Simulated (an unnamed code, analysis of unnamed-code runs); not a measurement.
**LaVO4 (I4_1/amd): the host for defect calculations**

Aim: the runs on the perfect crystal LaVO4 (I4_1/amd) that a defect calculation needs first.

Calculated with the unnamed code; plane-wave PAW DFT, PBEsol; single point of the host's primitive cell on a dense mesh, in the first sound run; inputs show where later runs differ.

### 1. Starting point

The structure is tetragonal, space group I4_1/amd (No. 141). The conventional cell has a = 7.432 Å, b = 7.432 Å, c = 6.488 Å, α = 90.00°, β = 90.00°, γ = 90.00°. Nearest to La lie 8 O at 2.46 to 2.53 Å. Nearest to V lie 4 O at 1.71 Å. Nearest to O lie 1 V at 1.71 Å and 2 La at 2.46 to 2.53 Å. Farther neighbours and most contacts between anions are not listed.

### 2. Primitive cell on a dense mesh

A dense mesh gives the host's converged energy, against which the supercell's sampling is tested.

dense/input.yaml reads:

```yaml
crystal:
  lattice:
    - [-3.716000624, 3.716000624, 3.2439154213]
    - [3.716000624, -3.716000624, 3.2439154213]
    - [3.716000624, 3.716000624, -3.2439154213]
  atoms:
    - { symbol: La, position: [0.0, 0.0, 0.0] }
    - { symbol: La, position: [0.75, 0.25, 0.5] }
    - { symbol: V, position: [0.25, 0.75, 0.5] }
    - { symbol: V, position: [0.5, 0.5, 0.0] }
    - { symbol: O, position: [0.5094980623, 0.3320100053, 0.177488057] }
    - { symbol: O, position: [0.0820100053, 0.4045219483, 0.322511943] }
    - { symbol: O, position: [0.0820100053, 0.7594980623, 0.677488057] }
    - { symbol: O, position: [0.1545219483, 0.3320100053, 0.822511943] }
    - { symbol: O, position: [0.6679899947, 0.8454780517, 0.177488057] }
    - { symbol: O, position: [0.2405019377, 0.9179899947, 0.322511943] }
    - { symbol: O, position: [0.5954780517, 0.9179899947, 0.677488057] }
    - { symbol: O, position: [0.6679899947, 0.4905019377, 0.822511943] }
basis:
  ecutwfc: 420
  xc_grid: 2
hamiltonian:
  xc: pbesol
kpoints:
  mp_grid: { grid: [6, 6, 6] }
scf:
  occupations: { method: fermi_dirac, width: 0.01 }
  max_iter: 80
```

Run with:

```
> dft run input.yaml --threads 4 --pin off --max-ram 7536MiB --backend cpu --events-out ev --progress --plain --runs-dir out
```

Numbers of over 12 decimals in the logs are rounded to 6 here.

The log of the run:

```text
Engine: dft, aarch64-unknown-linux-gnu
Pseudopotentials: kind: paw
Pseudopotential: La, paw, valence charge 11, recommended cutoff 420 eV (normal), La.paw
Pseudopotential: V, paw, valence charge 13, recommended cutoff 420 eV (normal), V.paw
Pseudopotential: O, paw, valence charge 6, recommended cutoff 420 eV (normal), O.paw
Functional definition: PBEsol
  exchange = pbesol_x
  correlation = pbesol_c
Crystal: 12 atoms, lattice volume = 179.177 Å³
Basis set: ecut = 420 eV, 3539 PW (Γ), exchange–correlation on 90×90×90 points (8 copies of the dense FFT grid, shifted against one another)
Bands: 60, of which v1, the nominal top of the filled ones, is band 48 counted from 1 (47 counted from 0)
Symmetry: 16 space group operations
Space group: I41/amd (ITA 141), of the structure as read, at distance tolerance 5.6e-5 Å
k-points: 30 of 216
Non-local potential: La, projectors of the file, l = 0: 3, l = 1: 2, l = 2: 2, l = 3: 3
Non-local potential: V, projectors of the file, l = 0: 3, l = 1: 2, l = 2: 3, l = 3: 1
Non-local potential: O, projectors of the file, l = 0: 2, l = 1: 2, l = 2: 1
PAW form: soft (Blöchl's): semilocal exchange-correlation on the pseudo side does not see the compensation charge
PAW frozen core: La, regenerated for the run's functional, and the local potential with it (the file was generated under x = pbe(κ = 0.804, μ = 0.219515), c = pbe(β = 0.066725))
PAW frozen core: V, regenerated for the run's functional, and the local potential with it (the file was generated under x = pbe(κ = 0.804, μ = 0.219515), c = pbe(β = 0.066725))
PAW frozen core: O, regenerated for the run's functional, and the local potential with it (the file was generated under x = pbe(κ = 0.804, μ = 0.219515), c = pbe(β = 0.066725))
PAW one-centre angular grid: La, 590 points (default); XC on 64 Gauss nodes
PAW one-centre angular grid: V, 590 points (default); XC on 64 Gauss nodes
PAW one-centre angular grid: O, 110 points (default); XC on 64 Gauss nodes
Initial density: superposition of atomic densities (neutral atoms: chi_scale 0, normalization atom), corrected by the library's trained network
Initial wavefunctions: pseudopotential atomic-orbital guess
Functional: x = pbesol(κ = 0.804, μ = 0.123457), c = pbesol(β = 0.046)
SCF iter   1: F=—  HF=-22596.510016 eV  |F-HF|=—  |Δ(HF+E_count)|=         —  Δρ=1.62e-2  dr2=4.18e-1  ethr=1.77e-3  ⟨swp⟩=8.4  Hψ=7654  notcnv=0  defer=6
preconditioner: auto → Resta (q_TF=auto, 2.459 Å⁻¹)  ε∞=5.7  [insulator: Δε(μ)=2.876 eV  Ē_g=11.212 eV  σ=0.010 eV  W_gap=1.00  n_scr=46 (ndim 8)  ℏωp=24.2 eV  f_vac=0.097  D(μ)=0.00/eV (n_scr^D=0)  ε∞_Penn≈5.7]
SCF iter   2: F=—  HF=-22596.471378 eV  |F-HF|=—  |Δ(HF+E_count)|=   3.86e-2  Δρ=1.27e-2  dr2=3.09e-1  ethr=4.36e-4  ⟨swp⟩=2.9  Hψ=3527  notcnv=0  defer=224
SCF iter   3: F=—  HF=-22596.431346 eV  |F-HF|=—  |Δ(HF+E_count)|=   4.00e-2  Δρ=2.44e-3  dr2=1.07e-2  ethr=3.22e-4  ⟨swp⟩=3.0  Hψ=2518  notcnv=0  defer=104
automatic band count: iteration 3 solves 56 bands in place of 60: the levels show a gap, and the empty bands left out lie too high to hold charge; the band table lists the bands solved (type scf.n_extra_bands for more)
SCF iter   4: F=—  HF=-22596.430570 eV  |F-HF|=—  |Δ(HF+E_count)|=   7.76e-4  Δρ=8.83e-4  dr2=1.07e-3  ethr=1.11e-5  ⟨swp⟩=2.3  Hψ=2439  notcnv=0  defer=104
SCF iter   5: F=—  HF=-22596.430866 eV  |F-HF|=—  |Δ(HF+E_count)|=   2.96e-4  Δρ=1.27e-4  dr2=3.02e-5  ethr=1.11e-6  ⟨swp⟩=2.2  Hψ=2910  notcnv=0  defer=104
SCF iter   6: F=—  HF=-22596.431027 eV  |F-HF|=—  |Δ(HF+E_count)|=   1.61e-4  Δρ=3.41e-5  dr2=2.30e-6  ethr=3.14e-8  ⟨swp⟩=2.1  Hψ=2453  notcnv=0  defer=104
SCF iter   7: F=-22596.431028 eV  HF=-22596.431028 eV  |F-HF|=7.17e-8  |Δ(HF+E_count)|=   1.31e-6  Δρ=7.61e-6  dr2=1.48e-7  ethr=1.87e-10  ⟨swp⟩=2.0  Hψ=5366  notcnv=0
SCF 1 converged in 7 iterations: F = -22596.431028 eV  dr2 = 1.48e-7
  greatest PAW one-centre occupation: 1.000 electrons in one spin orbital (limit 2), on the V atom at site 3 (counted from 0), in its partial waves of l = 0
SCF converged after 7 iterations
Free energy (F): -22596.431028 eV
Harris-Foulkes:  -22596.431028 eV  (|F-HF|=7.17e-8)
Internal energy: -22596.431028 eV  (E = F + TS)
E sigma→0 (E₀):  -22596.431028 eV
Fermi energy:    7.462544 eV
--- Per-component energies (eV) ---
  E_band       = -746.101903
  E_kinetic    = 2452.484658
  E_local      = -7315.299597  (includes V_loc(G=0)·N_el)
  E_nonlocal   = 483.132886
  E_hartree    = 2903.373490
  E_xc         = -1117.763180
  E_vxc        = -1370.736954  (∫ρ·V_xc dr)
  E_paw        = -14043.790100  (= ΣΔE_a)
  E_vpaw       = -802.471568  (= ΣTr[D̂ρ^β])
  E_aug_tail   = 0.020213  (compensation charges beyond the density's cutoff)
  E_ewald      = -5959.510079
  E_core_change = 0.920680  (= ΣΔE_core)
  E_smearing   = -0.000000  (= −TS)
  E_closure    = -0.000000  (closes the sum)
  Σ components = -22596.431028   (vs F -22596.431028, Δ=0.00e0)
```

Run time: 3.4 s. Hardware: 4 threads of Arm Neoverse V2, shared host; peak memory 0.73 GiB; 13 s of CPU time.

The column dr2 measures how far the density is from self-consistency, as an energy; F and HF (Harris–Foulkes) agree once it is small.

### 3. Self-consistent run

This step: plane-wave PAW DFT, PBEsol; single point of the defect-free supercell, a test of its k-points (unnamed code).

System of this step: LaVO4 (I4_1/amd). The cell holds 48 atoms: 8 La, 8 V and 32 O. Cell: a = 9.865 Å, b = 9.865 Å, c = 10.510 Å, α = 57.8°, β = 57.8°, γ = 64.4°.

pristine.sampling/input.yaml reads:

```yaml
crystal:
  lattice:
    - [0.0, 7.4320012481, 6.4878308426]
    - [7.4320012481, 0.0, 6.4878308426]
    - [7.4320012481, 7.4320012481, 0.0]
  atoms:
    - { symbol: La, position: [0.0, 0.0, 0.0] }
    - { symbol: La, position: [0.25, 0.25, 0.25] }
    - { symbol: La, position: [0.5, 0.5, 0.5] }
    - { symbol: La, position: [0.75, 0.75, 0.75] }
    - { symbol: La, position: [0.125, 0.625, 0.875] }
    - { symbol: La, position: [0.375, 0.875, 0.125] }
    - { symbol: La, position: [0.625, 0.125, 0.375] }
    - { symbol: La, position: [0.875, 0.375, 0.625] }
    - { symbol: V, position: [0.125, 0.625, 0.375] }
    - { symbol: V, position: [0.375, 0.875, 0.625] }
    - { symbol: V, position: [0.625, 0.125, 0.875] }
    - { symbol: V, position: [0.875, 0.375, 0.125] }
    - { symbol: V, position: [0.0, 0.0, 0.5] }
    - { symbol: V, position: [0.25, 0.25, 0.75] }
    - { symbol: V, position: [0.5, 0.5, 0.0] }
    - { symbol: V, position: [0.75, 0.75, 0.25] }
    - { symbol: O, position: [0.0047490311, 0.8272609741, 0.6727390259] }
    - { symbol: O, position: [0.2547490311, 0.0772609741, 0.9227390259] }
    - { symbol: O, position: [0.5047490311, 0.3272609741, 0.1727390259] }
    - { symbol: O, position: [0.7547490311, 0.5772609741, 0.4227390259] }
    - { symbol: O, position: [0.1297490311, 0.4522609741, 0.3702509689] }
    - { symbol: O, position: [0.3797490311, 0.7022609741, 0.6202509689] }
    - { symbol: O, position: [0.6297490311, 0.9522609741, 0.8702509689] }
    - { symbol: O, position: [0.8797490311, 0.2022609741, 0.1202509689] }
    - { symbol: O, position: [0.2022609741, 0.8797490311, 0.7977390259] }
    - { symbol: O, position: [0.4522609741, 0.1297490311, 0.0477390259] }
    - { symbol: O, position: [0.7022609741, 0.3797490311, 0.2977390259] }
    - { symbol: O, position: [0.9522609741, 0.6297490311, 0.5477390259] }
    - { symbol: O, position: [0.0772609741, 0.2547490311, 0.7452509689] }
    - { symbol: O, position: [0.3272609741, 0.5047490311, 0.9952509689] }
    - { symbol: O, position: [0.5772609741, 0.7547490311, 0.2452509689] }
    - { symbol: O, position: [0.8272609741, 0.0047490311, 0.4952509689] }
    - { symbol: O, position: [0.2452509689, 0.4227390259, 0.7547490311] }
    - { symbol: O, position: [0.4952509689, 0.6727390259, 0.0047490311] }
    - { symbol: O, position: [0.7452509689, 0.9227390259, 0.2547490311] }
    - { symbol: O, position: [0.9952509689, 0.1727390259, 0.5047490311] }
    - { symbol: O, position: [0.1202509689, 0.7977390259, 0.2022609741] }
    - { symbol: O, position: [0.3702509689, 0.0477390259, 0.4522609741] }
    - { symbol: O, position: [0.6202509689, 0.2977390259, 0.7022609741] }
    - { symbol: O, position: [0.8702509689, 0.5477390259, 0.9522609741] }
    - { symbol: O, position: [0.0477390259, 0.3702509689, 0.1297490311] }
    - { symbol: O, position: [0.2977390259, 0.6202509689, 0.3797490311] }
    - { symbol: O, position: [0.5477390259, 0.8702509689, 0.6297490311] }
    - { symbol: O, position: [0.7977390259, 0.1202509689, 0.8797490311] }
    - { symbol: O, position: [0.1727390259, 0.9952509689, 0.3272609741] }
    - { symbol: O, position: [0.4227390259, 0.2452509689, 0.5772609741] }
    - { symbol: O, position: [0.6727390259, 0.4952509689, 0.8272609741] }
    - { symbol: O, position: [0.9227390259, 0.7452509689, 0.0772609741] }
basis:
  ecutwfc: 420
  xc_grid: 2
hamiltonian:
  xc: pbesol
kpoints:
  mp_grid: { grid: [1, 1, 1] }
scf:
  occupations: { method: fermi_dirac, width: 0.01 }
  max_iter: 80
```

The log of the run:

```text
[...]
Crystal: 48 atoms, lattice volume = 716.706 Å³
Basis set: ecut = 420 eV, 14005 PW (Γ), exchange–correlation on 144×144×144 points (8 copies of the dense FFT grid, shifted against one another)
Bands: 240, of which v1, the nominal top of the filled ones, is band 192 counted from 1 (191 counted from 0)
Symmetry: 64 space group operations
[...]
k-points: 1
[...]
SCF iter   1: F=—  HF=-90386.154311 eV  |F-HF|=—  |Δ(HF+E_count)|=         —  Δρ=1.65e-2  dr2=1.75e0  ethr=1.77e-3  ⟨swp⟩=6.0  Hψ=905  notcnv=0  defer=23
[...]
SCF iter   7: F=-90385.821658 eV  HF=-90385.821658 eV  |F-HF|=4.93e-7  |Δ(HF+E_count)|=   3.88e-6  Δρ=7.32e-6  dr2=4.96e-7  ethr=1.87e-10  ⟨swp⟩=3.0  Hψ=605  notcnv=0
SCF 1 converged in 7 iterations: F = -90385.821658 eV  dr2 = 4.96e-7
[...]
SCF converged after 7 iterations
Free energy (F): -90385.821658 eV
[...]
Internal energy: -90385.821658 eV  (E = F + TS)
E sigma→0 (E₀):  -90385.821658 eV
Fermi energy:    7.435593 eV
[...]
```

Run time: 2.7 s. Hardware: 4 threads; peak memory 0.93 GiB; 9.6 s of CPU time.

Numbers from this step:

```
energy over dense mesh : -0.002032 eV/atom
```

### 4. Defect free supercell relaxed from its symmetric sites

This cell, the one that will hold the defects, is built from the relaxed host. Its coarser k-points can move the atoms a little, so it is relaxed from the symmetric sites, as the reference for the test of stability.

This step: plane-wave PAW DFT, PBEsol; relaxation of the defect-free supercell from its symmetric sites (unnamed code).

pristine.symmetric/input.yaml, as its differences from pristine.sampling/input.yaml of step 3:

```diff
@@ -64 +64,12 @@
   max_iter: 80
+output:
+  forces: true
+relax:
+  f_tol: 0.01
+  max_steps: 60
+  escape_saddle: false
+checkpoint:
+  write: "../pristine.symmetric.run"
+  compress: false
+  write_wavefunctions: false
+  write_every: 100000
```

The log of the run:

```text
[... repeated set-up lines and file paths are left out, and long positions are rounded to six places ...]
[...]
Crystal: 48 atoms, lattice volume = 716.706 Å³
Basis set: ecut = 420 eV, 14005 PW (Γ), exchange–correlation on 144×144×144 points (8 copies of the dense FFT grid, shifted against one another)
Bands: 240, of which v1, the nominal top of the filled ones, is band 192 counted from 1 (191 counted from 0)
Symmetry: 64 space group operations
[...]
k-points: 1
[...]
SCF iter   1: F=—  HF=-90386.154311 eV  |F-HF|=—  |Δ(HF+E_count)|=         —  Δρ=1.65e-2  dr2=1.75e0  ethr=1.77e-3  ⟨swp⟩=6.0  Hψ=905  notcnv=0  defer=23
[...]
SCF iter   7: F=-90385.821658 eV  HF=-90385.821658 eV  |F-HF|=5.28e-7  |Δ(HF+E_count)|=   3.78e-6  Δρ=7.52e-6  dr2=5.19e-7  ethr=6.51e-10  ⟨swp⟩=4.0  Hψ=656  notcnv=0
SCF 1 converged in 7 iterations: F = -90385.821658 eV  dr2 = 5.19e-7
[...]
relax step   1: F+E_penalty+E_count = -90385.82165804 eV  Δ(F+E_penalty+E_count) = +0.000e0 eV  max|allowed force component| = 1.640e-2 eV/Å  Δτ_max = 0.0000 Å  (7 SCF iters, dr2 threshold 2.50e-6 eV, accepted)
[...]
iter 1 solved again at ethr=1.84e-8 eV; its pass at ethr=3.10e-3 eV (dr2=7.06e-5 eV) is discarded
[...]
SCF iter   5: F=-90385.822429 eV  HF=-90385.822429 eV  |F-HF|=7.63e-9  |Δ(HF+E_count)|=   9.28e-8  Δρ=2.04e-6  dr2=3.54e-8  ethr=2.60e-11  ⟨swp⟩=4.0  Hψ=807  notcnv=0
SCF 2 converged in 5 iterations: F = -90385.822429 eV  dr2 = 3.54e-8
relax step   2: F+E_penalty+E_count = -90385.82242885 eV  Δ(F+E_penalty+E_count) = -7.708e-4 eV  max|allowed force component| = 6.116e-3 eV/Å  Δτ_max = 0.0018 Å  (5 SCF iters, accepted)
SCF converged after 5 iterations
Free energy (F): -90385.822429 eV
[...]
Internal energy: -90385.822429 eV  (E = F + TS)
E sigma→0 (E₀):  -90385.822429 eV
Fermi energy:    7.433904 eV
[...]
--- Forces (eV/Å), atoms counted from 1 ---
  atom   1  La    -0.00000000    -0.00000000    -0.00000000
  atom   2  La    -0.00000000    -0.00000000    -0.00000000
  atom   3  La    -0.00000000    -0.00000000    -0.00000000
  atom   4  La    -0.00000000     0.00000000    -0.00000000
  atom   5  La    -0.00000000     0.00000000     0.00000000
  atom   6  La    -0.00000000     0.00000000     0.00000000
  atom   7  La    -0.00000000     0.00000000     0.00000000
  atom   8  La    -0.00000000    -0.00000000     0.00000000
  atom   9  V     -0.00000000    -0.00000000    -0.00000000
  atom  10  V     -0.00000000    -0.00000000    -0.00000000
  atom  11  V     -0.00000000     0.00000000    -0.00000000
  atom  12  V     -0.00000000     0.00000000    -0.00000000
  atom  13  V     -0.00000000    -0.00000000    -0.00000000
  atom  14  V     -0.00000000     0.00000000     0.00000000
  atom  15  V     -0.00000000    -0.00000000    -0.00000000
  atom  16  V     -0.00000000    -0.00000000     0.00000000
  atom  17  O     -0.00000000    -0.00278921    -0.00611602
  atom  18  O     -0.00000000    -0.00278921    -0.00611602
  atom  19  O      0.00000000    -0.00278921    -0.00611602
  atom  20  O     -0.00000000    -0.00278921    -0.00611602
  atom  21  O      0.00278921    -0.00000000    -0.00611602
  atom  22  O      0.00278921    -0.00000000    -0.00611602
  atom  23  O      0.00278921     0.00000000    -0.00611602
  atom  24  O      0.00278921     0.00000000    -0.00611602
  atom  25  O     -0.00278921    -0.00000000    -0.00611602
  atom  26  O     -0.00278921     0.00000000    -0.00611602
  atom  27  O     -0.00278921     0.00000000    -0.00611602
  atom  28  O     -0.00278921    -0.00000000    -0.00611602
  atom  29  O     -0.00000000     0.00278921    -0.00611602
  atom  30  O      0.00000000     0.00278921    -0.00611602
  atom  31  O     -0.00000000     0.00278921    -0.00611602
  atom  32  O     -0.00000000     0.00278921    -0.00611602
  atom  33  O     -0.00278921    -0.00000000     0.00611602
  atom  34  O     -0.00278921     0.00000000     0.00611602
  atom  35  O     -0.00278921    -0.00000000     0.00611602
  atom  36  O     -0.00278921    -0.00000000     0.00611602
  atom  37  O     -0.00000000     0.00278921     0.00611602
  atom  38  O     -0.00000000     0.00278921     0.00611602
  atom  39  O     -0.00000000     0.00278921     0.00611602
  atom  40  O     -0.00000000     0.00278921     0.00611602
  atom  41  O     -0.00000000    -0.00278921     0.00611602
  atom  42  O     -0.00000000    -0.00278921     0.00611602
  atom  43  O     -0.00000000    -0.00278921     0.00611602
  atom  44  O     -0.00000000    -0.00278921     0.00611602
  atom  45  O      0.00278921    -0.00000000     0.00611602
  atom  46  O      0.00278921     0.00000000     0.00611602
  atom  47  O      0.00278921     0.00000000     0.00611602
  atom  48  O      0.00278921     0.00000000     0.00611602
  max |Σ_I F_I| component: 1.18e-16 eV/Å
--- Relaxed structure (2 steps of the walk, 2 accepted, 0 SCFs on fresh bases) ---
  F+E_penalty+E_count = -90385.82242885 eV   max|allowed force component| = 6.116e-3 eV/Å
  atoms:
    - { symbol: La, position: [0, 0, 0] }
    - { symbol: La, position: [0.250000, 0.250000, 0.25] }
    - { symbol: La, position: [0.500000, 0.500000, 0.5] }
    - { symbol: La, position: [0.750000, 0.750000, 0.750000] }
    - { symbol: La, position: [0.125000, 0.625, 0.875] }
    - { symbol: La, position: [0.375000, 0.875000, 0.125000] }
    - { symbol: La, position: [0.625000, 0.125, 0.375000] }
    - { symbol: La, position: [0.875, 0.375000, 0.625000] }
    - { symbol: V, position: [0.125, 0.625000, 0.375000] }
    - { symbol: V, position: [0.375000, 0.875, 0.625000] }
    - { symbol: V, position: [0.625, 0.125000, 0.875] }
    - { symbol: V, position: [0.875000, 0.375000, 0.125000] }
    - { symbol: V, position: [0, 0, 0.5] }
    - { symbol: V, position: [0.250000, 0.250000, 0.75] }
    - { symbol: V, position: [0.500000, 0.500000, 5.551115123125783e-17] }
    - { symbol: V, position: [0.750000, 0.750000, 0.250000] }
    - { symbol: O, position: [0.004569, 0.827228, 0.672772] }
    - { symbol: O, position: [0.254569, 0.077228, 0.922772] }
    - { symbol: O, position: [0.504569, 0.327228, 0.172772] }
    - { symbol: O, position: [0.754569, 0.577228, 0.422772] }
    - { symbol: O, position: [0.129569, 0.452228, 0.370431] }
    - { symbol: O, position: [0.379569, 0.702228, 0.620431] }
    - { symbol: O, position: [0.629569, 0.952228, 0.870431] }
    - { symbol: O, position: [0.879569, 0.202228, 0.120431] }
    - { symbol: O, position: [0.202228, 0.879569, 0.797772] }
    - { symbol: O, position: [0.452228, 0.129569, 0.047772] }
    - { symbol: O, position: [0.702228, 0.379569, 0.297772] }
    - { symbol: O, position: [0.952228, 0.629569, 0.547772] }
    - { symbol: O, position: [0.077228, 0.254569, 0.745431] }
    - { symbol: O, position: [0.327228, 0.504569, 0.995431] }
    - { symbol: O, position: [0.577228, 0.754569, 0.245431] }
    - { symbol: O, position: [0.827228, 0.004569, 0.495431] }
    - { symbol: O, position: [0.245431, 0.422772, 0.754569] }
    - { symbol: O, position: [0.495431, 0.672772, 0.004569] }
    - { symbol: O, position: [0.745431, 0.922772, 0.254569] }
    - { symbol: O, position: [0.995431, 0.172772, 0.504569] }
    - { symbol: O, position: [0.120431, 0.797772, 0.202228] }
    - { symbol: O, position: [0.370431, 0.047772, 0.452228] }
    - { symbol: O, position: [0.620431, 0.297772, 0.702228] }
    - { symbol: O, position: [0.870431, 0.547772, 0.952228] }
    - { symbol: O, position: [0.047772, 0.370431, 0.129569] }
    - { symbol: O, position: [0.297772, 0.620431, 0.379569] }
    - { symbol: O, position: [0.547772, 0.870431, 0.629569] }
    - { symbol: O, position: [0.797772, 0.120431, 0.879569] }
    - { symbol: O, position: [0.172772, 0.995431, 0.327228] }
    - { symbol: O, position: [0.422772, 0.245431, 0.577228] }
    - { symbol: O, position: [0.672772, 0.495431, 0.827228] }
    - { symbol: O, position: [0.922772, 0.745431, 0.077228] }
```

The job ended after 5.1 s (4 threads; peak memory 0.97 GiB; 19 s of CPU time).

Hardly anything moved in the relaxation; the energy changed by under 0.2 meV an atom.

(Continued in part 2 of 2.)

[Logs are printed without paths, hosts, clocks, repeated set-up lines and the standing remarks that a program may print on its own settings, such as how far it seeks lower states.]

[Hosts, paths, dates, database ids (printed as entryN), source tags and the programs' standing remarks are cut or masked in the printed files.]

[Runs of the host that timed out are not shown.]

[For some hosts the program warned that the k-mesh of the response run may be too coarse for force constants and the static dielectric constant; such warnings are not always shown.]
